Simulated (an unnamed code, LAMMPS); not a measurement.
**What do other settings change for liquid 80P2O5-7Fe2O3-13Na2O (mol %) at 1500 K (95 atoms)?**

Density of this cell: 2.49 g/cm³. The cell holds 95 atoms: 24 P, 2 Fe, 4 Na and 65 O. Cell: a = 10.979 Å, b = 10.979 Å, c = 10.979 Å, α = 90.0°, β = 90.0°, γ = 90.0°. 95 atoms (24 P, 2 Fe, 4 Na, 65 O) placed at random at 2.49 g/cm³, melted at 4000 K for 10 ps at fixed volume with the Morse and Coulomb pair potential with partial charges (Pedone, Malavasi, Menziani, Cormack and Segre, J. Phys. Chem. B 110, 11780 (2006)). Snapshot at the end of a hold of 10 ps at 1500 K and fixed volume.

Geometry: as built.

Reference run: Kohn-Sham DFT, PBE, PAW (set soft_2), plane waves (unnamed code), cutoff 420 eV, Γ point, gaussian smearing of 0.025 eV, spin polarised, started with 2 parallel moments, ending at 10.0 μB in the cell.

| Quantity | Value |
| --- | --- |
| r.m.s. force component | 2.409 eV/Å |
| pressure | 2.598 GPa |
| spacing of highest filled and lowest empty level | 0.0288 eV |
| SCF cycles | 59 |
| time | 2.5 min on 4 threads of Arm Neoverse V1, shared host |

Variants, in no order:
A. dispersion D3(BJ)+ATM
B. cutoff 200 eV
C. functional r2SCAN (500 eV)
D. cutoff 500 eV

In doubt: on Fe and Co compounds r2SCAN can change the orbital order between nearby geometries, unless the shell is half filled (in some of the runs), which bears on forces and vibrations.

**Question.** Rank the variants by how far their forces lie from the reference's, least first.

D, A, C, B.

| variant | Δ force, r.m.s. (meV/Å) | share of r.m.s. force (%) |
| --- | --- | --- |
| D. cutoff 500 eV | 1.25 | 0.0518 |
| A. dispersion D3(BJ)+ATM | 13.3 | 0.553 |
| C. functional r2SCAN (500 eV) | 292 | 12.1 |
| B. cutoff 200 eV | 746 | 31.0 |

The run was spin polarised, started with 2 parallel moments, ending at 10.0 μB in the cell; that starting order needn't be the real material's, and it bears on forces, charges and levels. Without a Hubbard term or exact exchange, open shells on Fe are likely too delocalised.

[Hosts, paths, dates, database ids (printed as entryN), source tags and the programs' standing remarks are cut or masked in the printed files.]
